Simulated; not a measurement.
# H_i (bond centre, by C) in SiC (F-43m), charge +1, part 2 of 2

Aim: the structure, spin and electronic states of H_i (bond centre, by C) in SiC (F-43m) with charge +1. The model is a cell of 54 host atoms with 1 H put in.

Plane-wave PAW DFT, r2SCAN; relaxation and single points of a defect supercell at fixed charge in a uniform background.

So far: The structure; Geometry, r2SCAN.

## (3) Levels and charges at this geometry

Level of this step: plane-wave PAW DFT, r2SCAN; single point of a charged defect supercell on the structure relaxed with r2SCAN.

This run also reports how far each state near the gap is spread.

Contents of qp1.point/input.yaml:

```yaml
crystal:
  checkpoint: "../qp1.relax.run"
  host: checkpoint
total_charge: 1
basis:
  ecutwfc: 500
  xc_grid: 2
hamiltonian:
  xc: r2scan
kpoints:
  mp_grid: { grid: [2, 2, 2], shift: [0.5, 0.5, 0.5] }
scf:
  occupations: { method: fixed }
  max_iter: 60
output:
  forces: true
  eigenvalues: true
  charged_corrections:
    epsilon: 7.01
    static_epsilon: 10.34
    defect_position: [0.375, 0.375, 0.541667]
  eigenstates: { localisation: true }
  populations: true
  band_densities: [{ bands: [v1, v1] }, { bands: [c1, c1] }]
  write_density: true
  write_potential: true
  volumetric_format: npy
  elf: true
checkpoint:
  read: "../qp1.relax.run"
  write: "../qp1.point.run"
  compress: false
  write_wavefunctions: false
  write_every: 100000
```

The run is started by

```console
$ dft run input.yaml --threads 4 --pin off --max-ram 7536MiB --backend cpu --events-out ev --progress --plain --runs-dir out
```

Numbers of over 12 decimals in the logs are rounded to 6 here.

Output:

```text
[...]
crystal.checkpoint: the structure is that of <dir>, a `relax` run, at its step 12: its result, under r2scan at a charge of 1 e; 55 atoms read, 0 with a starting moment; crystal.structure_sha256 for this input is
[...]
Crystal: 55 atoms, lattice volume = 558.130 Å³
Basis set: ecut = 500 eV, 14163 PW (Γ), exchange–correlation on 144×144×144 points (8 copies of the dense FFT grid, shifted against one another)
Bands: 163, of which v1, the nominal top of the filled ones, is band 108 counted from 1 (107 counted from 0)
Symmetry: 1 space group operations
[...]
k-points: 4 of 8 (time reversal used)
[...]
SCF iter   1: F=—  HF=-24090.529311 eV  |F-HF|=—  |Δ(HF+E_count)|=         —  Δρ=1.95e-6  dr2=1.62e-8  dr2_τ=4.68e-10  ethr=2.37e-11  ⟨swp⟩=3.0  Hψ=1526  notcnv=0
[...]
SCF iter   2: F=-24090.529311 eV  HF=-24090.529311 eV  |F-HF|=4.79e-9  |Δ(HF+E_count)|=   7.70e-9  Δρ=1.24e-6  dr2=6.64e-9  dr2_τ=1.07e-10  ethr=7.48e-12  ⟨swp⟩=7.0  Hψ=3059  notcnv=0
SCF 1 converged in 2 iterations: F = -24090.529311 eV  dr2 = 6.64e-9
[...]
SCF converged after 2 iterations
Free energy (F): -24090.529311 eV
[...]
Internal energy: -24090.529311 eV  (E = F + TS)
E sigma→0 (E₀):  -24090.529311 eV
Fermi energy:    9.296772 eV
[...]
--- Forces (eV/Å), atoms counted from 1 ---
  atom   1  Si    -0.00110930    -0.00234803     0.00043767
  atom   2  C      0.00353054     0.00119268    -0.00157457
  [... 9 atoms left out ...]
  atom  12  C      0.00030662     0.00312490     0.00310142
  [... 11 atoms left out ...]
  atom  24  C      0.00615075     0.00657557    -0.00341474
  [... 2 atoms left out ...]
  atom  27  Si     0.00111897     0.00439878    -0.01169321
  atom  28  C      0.00099397    -0.00009903     0.00832641
  atom  29  Si    -0.00842435    -0.00224940    -0.00848360
  atom  30  C      0.00110323     0.00424156     0.00486103
  [... 2 atoms left out ...]
  atom  33  Si     0.00085811     0.00208758    -0.00140917
  [... 6 atoms left out ...]
  atom  40  C     -0.00170745     0.00315200    -0.00229377
  [... 4 atoms left out ...]
  atom  45  Si     0.00279276     0.00193561    -0.00989888
  [... 9 atoms left out ...]
  atom  55  H      0.00268971    -0.01556807     0.01169645
  max |Σ_I F_I| component: 1.42e-2 eV/Å
--- Charged-cell corrections in eV (Makov–Payne, q = +1.000 e, ε = 7.010 of the electrons, 10.340 with the ions) ---
[...]
E_corr1          = +0.360301  (monopole, q²α_M/2εL)
  F Makov-Payne    = n/a  (the rows are of the electrons' constant alone; dft place-levels tells what screens the charge)
[...]
--- Band table (eV) ---
[...]
[... further k-points left out ...]
--- Löwdin populations: 55 sites ---
  site symbol       q [e]
     0     Si      2.8837
     1      C      5.0126
  [... 9 atoms left out ...]
    11      C      5.0160
  [... 11 atoms left out ...]
    23      C      5.0130
  [... 2 atoms left out ...]
    26     Si      2.8541
    27      C      4.9708
    28     Si      2.8492
    29      C      5.0166
  [... 2 atoms left out ...]
    32     Si      2.8471
  [... 6 atoms left out ...]
    39      C      5.0146
  [... 4 atoms left out ...]
    44     Si      2.8725
  [... 9 atoms left out ...]
    54      H      0.7204
  spilling = 0.010243 (of n_electrons = 216.000000)
--- Band densities, each state counted as filled ---
  window                                       electrons  max residual (eV)  cut levels
  bands: [v1, v1]                               2.000000             3.3e-9           0
  bands: [c1, c1]                               2.000000             1.6e-5           0
```

Wall time 26 s (4 threads of Arm Neoverse V1, shared host); peak memory 2.4 GiB; 1.7 min of CPU time.

States next to the filling edge at the first k-point, on the run's own zero (eigenstates.tsv). The participation number counts the atoms that a state is spread over, of 55; bands count from 0.

```
spin  band  energy (eV)  occupation  participation  largest share on  share
both   102        8.556        2.00           38.4               C44   0.04
both   103        8.656        2.00           39.8                C2   0.05
both   104        8.741        2.00           41.3               C42   0.04
both   105        8.763        2.00           42.7                C2   0.04
both   106        9.271        2.00           38.2               C50   0.04
both   107        9.297        2.00           39.8               C20   0.04
both   108       12.169        0.00           48.6              Si29   0.04
both   109       12.237        0.00           49.8              Si33   0.04
both   110       12.274        0.00           50.7              Si33   0.03
both   111       12.839        0.00           41.4              Si33   0.06
both   112       12.975        0.00           51.3              Si29   0.03
```

Under r2SCAN at the first k-point of a 2×2×2 shifted mesh, the highest filled state is spread over 40 of 55 atoms, and the lowest empty one, 2.87 eV above it, is spread over 49 of 55 atoms.

Löwdin populations of the atoms near the centre, and their excess over far atoms of the same element, which can also hold differences between inequivalent host sites (the log counts sites from 0):

```
atom  distance from the centre (Å)  electrons  excess
 C28                          0.94      4.971  -0.042
Si29                          1.08      2.849  -0.034
 H55                          1.10      0.720       -
 C24                          2.36      5.013   0.000
 C12                          2.39      5.016   0.003
Si33                          2.40      2.847  -0.036
 C30                          2.41      5.017   0.003
Si45                          2.44      2.873  -0.011
```

Smooth density of the highest filled band in the ac plane at fractional y = 0.375, through the centre, with atoms of Si and C within 0.45 Å of it.

Ten steps, logarithmic in the rise over the least value, from '_' (0.01 × 1e-2 Å⁻³) to '@' (2.93 × 1e-2 Å⁻³), each cell a mean:
```
::::::==++****==::::..::==++**++----::..--++**++==::
**++--..::------++**==::..::::::==****==::::::::::==
####**--..__..==**####++::____::++######==::____::++
##%%##++--....--**%%%%##==::__..++##%%%%**==::__::++
##@@@@##++--..::++##%%%%##++--..--**%%@@%%**==::..==
==**%%@@%%**==..::==**@@@@%%**--..--++%%@@@@##++--..
__::**@@@@%%**--..__::##@@@@%%**::....==%%@@%%##++..
....==**####**==....::++##%%##**--....--**%%%%##**--
--::::==++++++--::::..--++****++----::..--++****==::
**++--::::::::::====--....::--::==****==::::------==
####**==..____::++**++--______::++##%%##==::____::++
%%%%%%**--..__::++####++::____::++##@@%%**==::__::++
##@@@@%%**--....==**####++--....==**%%@@%%**==::..==
==**%%@@%%**==..::==++##%%##++::::==**%%@@@@##++::::
....++%%@@%%**--..::--##@@%%##++......==%%@@%%##++..
....--**%%####==::::--++######++--..__::**%%%%##**::
--::..--++**++--::::..--==++++==::::::..--++**++==::
**++--..::::::--++++--....::::::==++++==::::::::--++
####**--..__..==**##**==::____::++####**==..____--**
%%@@%%**--..__--**%%%%**==::__..==##%%%%**--..__--**
##@@@@%%**==..::++##%%%%##++--..--**%%@@%%**==::::==
==**@@@@%%##++::::==**@@@@%%**==..--++%%@@@@##++::::
..::**@@@@%%##==..__::##@@@@%%**::....==%%@@%%##++..
....==##%%%%##++::..::++##%%%%**--..__::**%%%%##**::
```
Columns run along a (9.2 Å), rows up along c (9.2 Å). Atoms in or near the plane, at fractional coordinates: Si at (0.00, 0.00), C at (0.08, 0.08), Si at (0.00, 0.33), C at (0.08, 0.42), Si at (0.00, 0.67), C at (0.08, 0.75), Si at (0.33, 0.00), C at (0.42, 0.08), Si at (0.33, 0.32), C at (0.42, 0.42), Si at (0.32, 0.68), C at (0.42, 0.75), Si at (0.67, 0.00), C at (0.75, 0.08) and more.

Smooth density of the lowest empty band in the ac plane at fractional y = 0.375, through the centre, with atoms of Si and C within 0.45 Å of it.

Ten steps, logarithmic in the rise over the least value, from '_' (0.07 × 1e-2 Å⁻³) to '@' (1.08 × 1e-2 Å⁻³), each cell a mean:
```
++--==++**##%%##++++######********++--++**##########
++::++####%%%%%%**==**####**######++..++######%%%%%%
**--==##%%%%%%%%##==**############**::++####%%%%%%%%
##****##%%@@@@%%##**##%%##########**++**####%%######
**########%%@@@@%%##%%@@%%##********####%%%%######**
++##########%%%%##**%%%%%%##++++++++####%%%%******++
--++####**==--======**####**::__::--++**####++::----
++==++**##********++********++==++==::==****++====++
++==++****##%%%%##************##**++::--++**********
==--==****##%%%%##++++********####++__--****######**
==..==++**####****====++++********++::==****######**
**************++++**%%##**++******++++**##########**
##%%%%####****++++%%@@@@%%**++++++**##%%%%%%########
##%%%%%%##****++==##@@@@@@##====++++**%%%%%%##**####
########**======--++%%@@%%##--__--==++##%%##**==++**
++==++******========++####**++======--++####++==--==
==__++**##%%%%##++==++********####**--**########****
++__++##%%@@@@@@**--++******##%%%%**::**%%%%%%%%%%##
**--++##%%@@@@@@%%====****########**--++##%%%%%%####
********##%%%%%%##************####**++++##########**
**%%%%##**######****%%%%##************##%%####****++
**%%%%%%##++**++++**%%%%%%**==++++++**##%%##**++++++
**##%%%%##==::..--**%%@@%%**::::----==**####++::--++
**++++******++==++**##%%##**++==++++--==******++++++
```
Columns run along a (9.2 Å), rows up along c (9.2 Å). Atoms in or near the plane, at fractional coordinates: Si at (0.00, 0.00), C at (0.08, 0.08), Si at (0.00, 0.33), C at (0.08, 0.42), Si at (0.00, 0.67), C at (0.08, 0.75), Si at (0.33, 0.00), C at (0.42, 0.08), Si at (0.33, 0.32), C at (0.42, 0.42), Si at (0.32, 0.68), C at (0.42, 0.75), Si at (0.67, 0.00), C at (0.75, 0.08) and more.

Electrostatic potential energy in the ac plane at fractional y = 0.375, through the centre, with atoms of Si and C within 0.45 Å of it. With pseudopotentials it is smooth inside the atoms' cores, unlike the true potential.

Ten even steps from '_' (-46 eV) to '@' (12 eV), each cell a mean:
```
__--##@@@@@@##::____==%%@@@@@@**..__..++%%@@@@%%==__
::==##@@@@@@@@##==::++%%@@@@@@%%++----++%%@@@@@@%%++
####%%@@@@@@@@@@%%####%%@@@@@@@@@@######@@@@@@@@@@%%
%%####@@@@@@@@@@@@%%##%%@@@@@@@@@@@@%%##%%@@@@@@@@@@
%%==::**@@@@%%%%@@##----##@@@@@@@@@@**--==%%@@@@@@@@
%%++..::##%%**++####--__--%%%%####%%##::__++%%%%####
++##++==**##==..::++##====####==--==##**==++%%**----
..++%%%%%%%%==____..**%%%%%%%%--____--##%%%%%%**::__
__--##@@@@@@##--__..++%%@@@@@@**..__..++%%@@@@%%==__
::==##@@@@@@@@##++==**%%@@@@@@%%**----++%%@@@@@@##==
####%%@@@@@@@@@@%%%%%%%%@@@@@@@@@@######@@@@@@@@@@%%
%%####@@@@@@@@@@@@%%##%%@@@@@@@@@@@@%%##%%@@@@@@@@@@
%%==--**@@@@@@@@@@##::::**@@@@@@@@@@**--==%%@@@@@@@@
%%++..::##%%%%%%%%##::__::##%%%%##%%**::__++%%%%##%%
**##++==**%%++==++##**----##%%++--==##**==++%%**----
..++%%%%%%%%==____--##%%##%%%%==____--##%%%%%%**::__
__--##@@@@%%++..____++%%@@@@@@**..____++%%@@@@%%==__
::--##@@@@@@%%++::::++%%@@@@@@%%**--::==%%@@@@@@##==
####%%@@@@@@@@%%##**##%%@@@@@@@@@@##**##%%@@@@@@@@%%
%%####@@@@@@@@@@@@%%##%%@@@@@@@@@@@@%%##%%@@@@@@@@@@
%%==::**@@@@@@@@@@##--==##@@@@@@@@@@**--==%%@@@@@@@@
%%++__..##%%####%%%%--__--%%%%####%%**::__++%%%%##%%
**##++--**%%++--==**##====####==--++##**--++%%**----
..++%%%%%%%%++..__::##%%%%%%##--____==##%%%%%%**::__
```
Columns run along a (9.2 Å; values clipped at the 3rd and 97th percentile), rows up along c (9.2 Å). Atoms in or near the plane, at fractional coordinates: Si at (0.00, 0.00), C at (0.08, 0.08), Si at (0.00, 0.33), C at (0.08, 0.42), Si at (0.00, 0.67), C at (0.08, 0.75), Si at (0.33, 0.00), C at (0.42, 0.08), Si at (0.33, 0.32), C at (0.42, 0.42), Si at (0.32, 0.68), C at (0.42, 0.75), Si at (0.67, 0.00), C at (0.75, 0.08) and more.

From the caveats of place-levels on the r2SCAN run of this state at a 2×2×2 shifted mesh, each cut to its opening words:

- charge +1: it parts from the run at its places by a charge that spreads by about 3.4 Å along one vector (1.3 Å or more is wide), by its potential at epsilon 7.01, taken [...]

## (4) Outcome

```json
{"charge": "+1", "total moment": "none, the run has no spin polarisation", "energy gained in the first finished relaxation of this state as set up": "8.19 eV, from the start as set up", "largest displacement from the places given at the start": "1.10 Å", "neighbours of H55": "C 1.11, Si 1.84, Si 1.90, C 2.14, Si 2.16, C 2.20 Å", "highest filled state at the first k-point": "spread over 40 of 55 atoms", "lowest empty state at the first k-point": "2.87 eV above it, spread over 49 of 55 atoms"}
```

In words: At charge +1 the cell relaxes by 8.19 eV from its start (a figure that depends in part on that start) in its first finished relaxation; after the last one (r2SCAN) atoms stand up to 1.10 Å from the places given at the start; at the first k-point the highest filled state is spread over 40 of 55 atoms and the lowest empty one lies 2.87 eV above it. place-levels (r2SCAN) holds charge +1 at 0 μB, and puts (+1/0) at 1.87 eV above the valence top, with a gap of 1.71 eV. The energy fell by 8.190 eV from the randomly displaced start; against the sites as typed, H55 ends farthest off, by 1.10 Å, once the mean shift is taken out. H55 ends 1.10 Å from where it was put, so the defect's name tells the start alone. Against a neutral run at the same places, place-levels reads the difference in charge as wide (3.39 Å where it is widest against the cell, wide from 1.31 Å); the carrier so read can be that of either run. Keep in mind: r2SCAN makes the gap too small and tends to spread out bound carriers.

[Logs are printed without paths, hosts, clocks, repeated set-up lines and the standing remarks that a program may print on its own settings, such as how far it seeks lower states.]

[Hosts, paths, dates, database ids (printed as entryN), source tags and the programs' standing remarks are cut or masked in the printed files.]

[A defect's name tells the site on which it was built; relaxed atoms can leave that site.]

[For some hosts the program warned that the k-mesh of the response run may be too coarse for force constants and the static dielectric constant; such warnings are not shown here.]
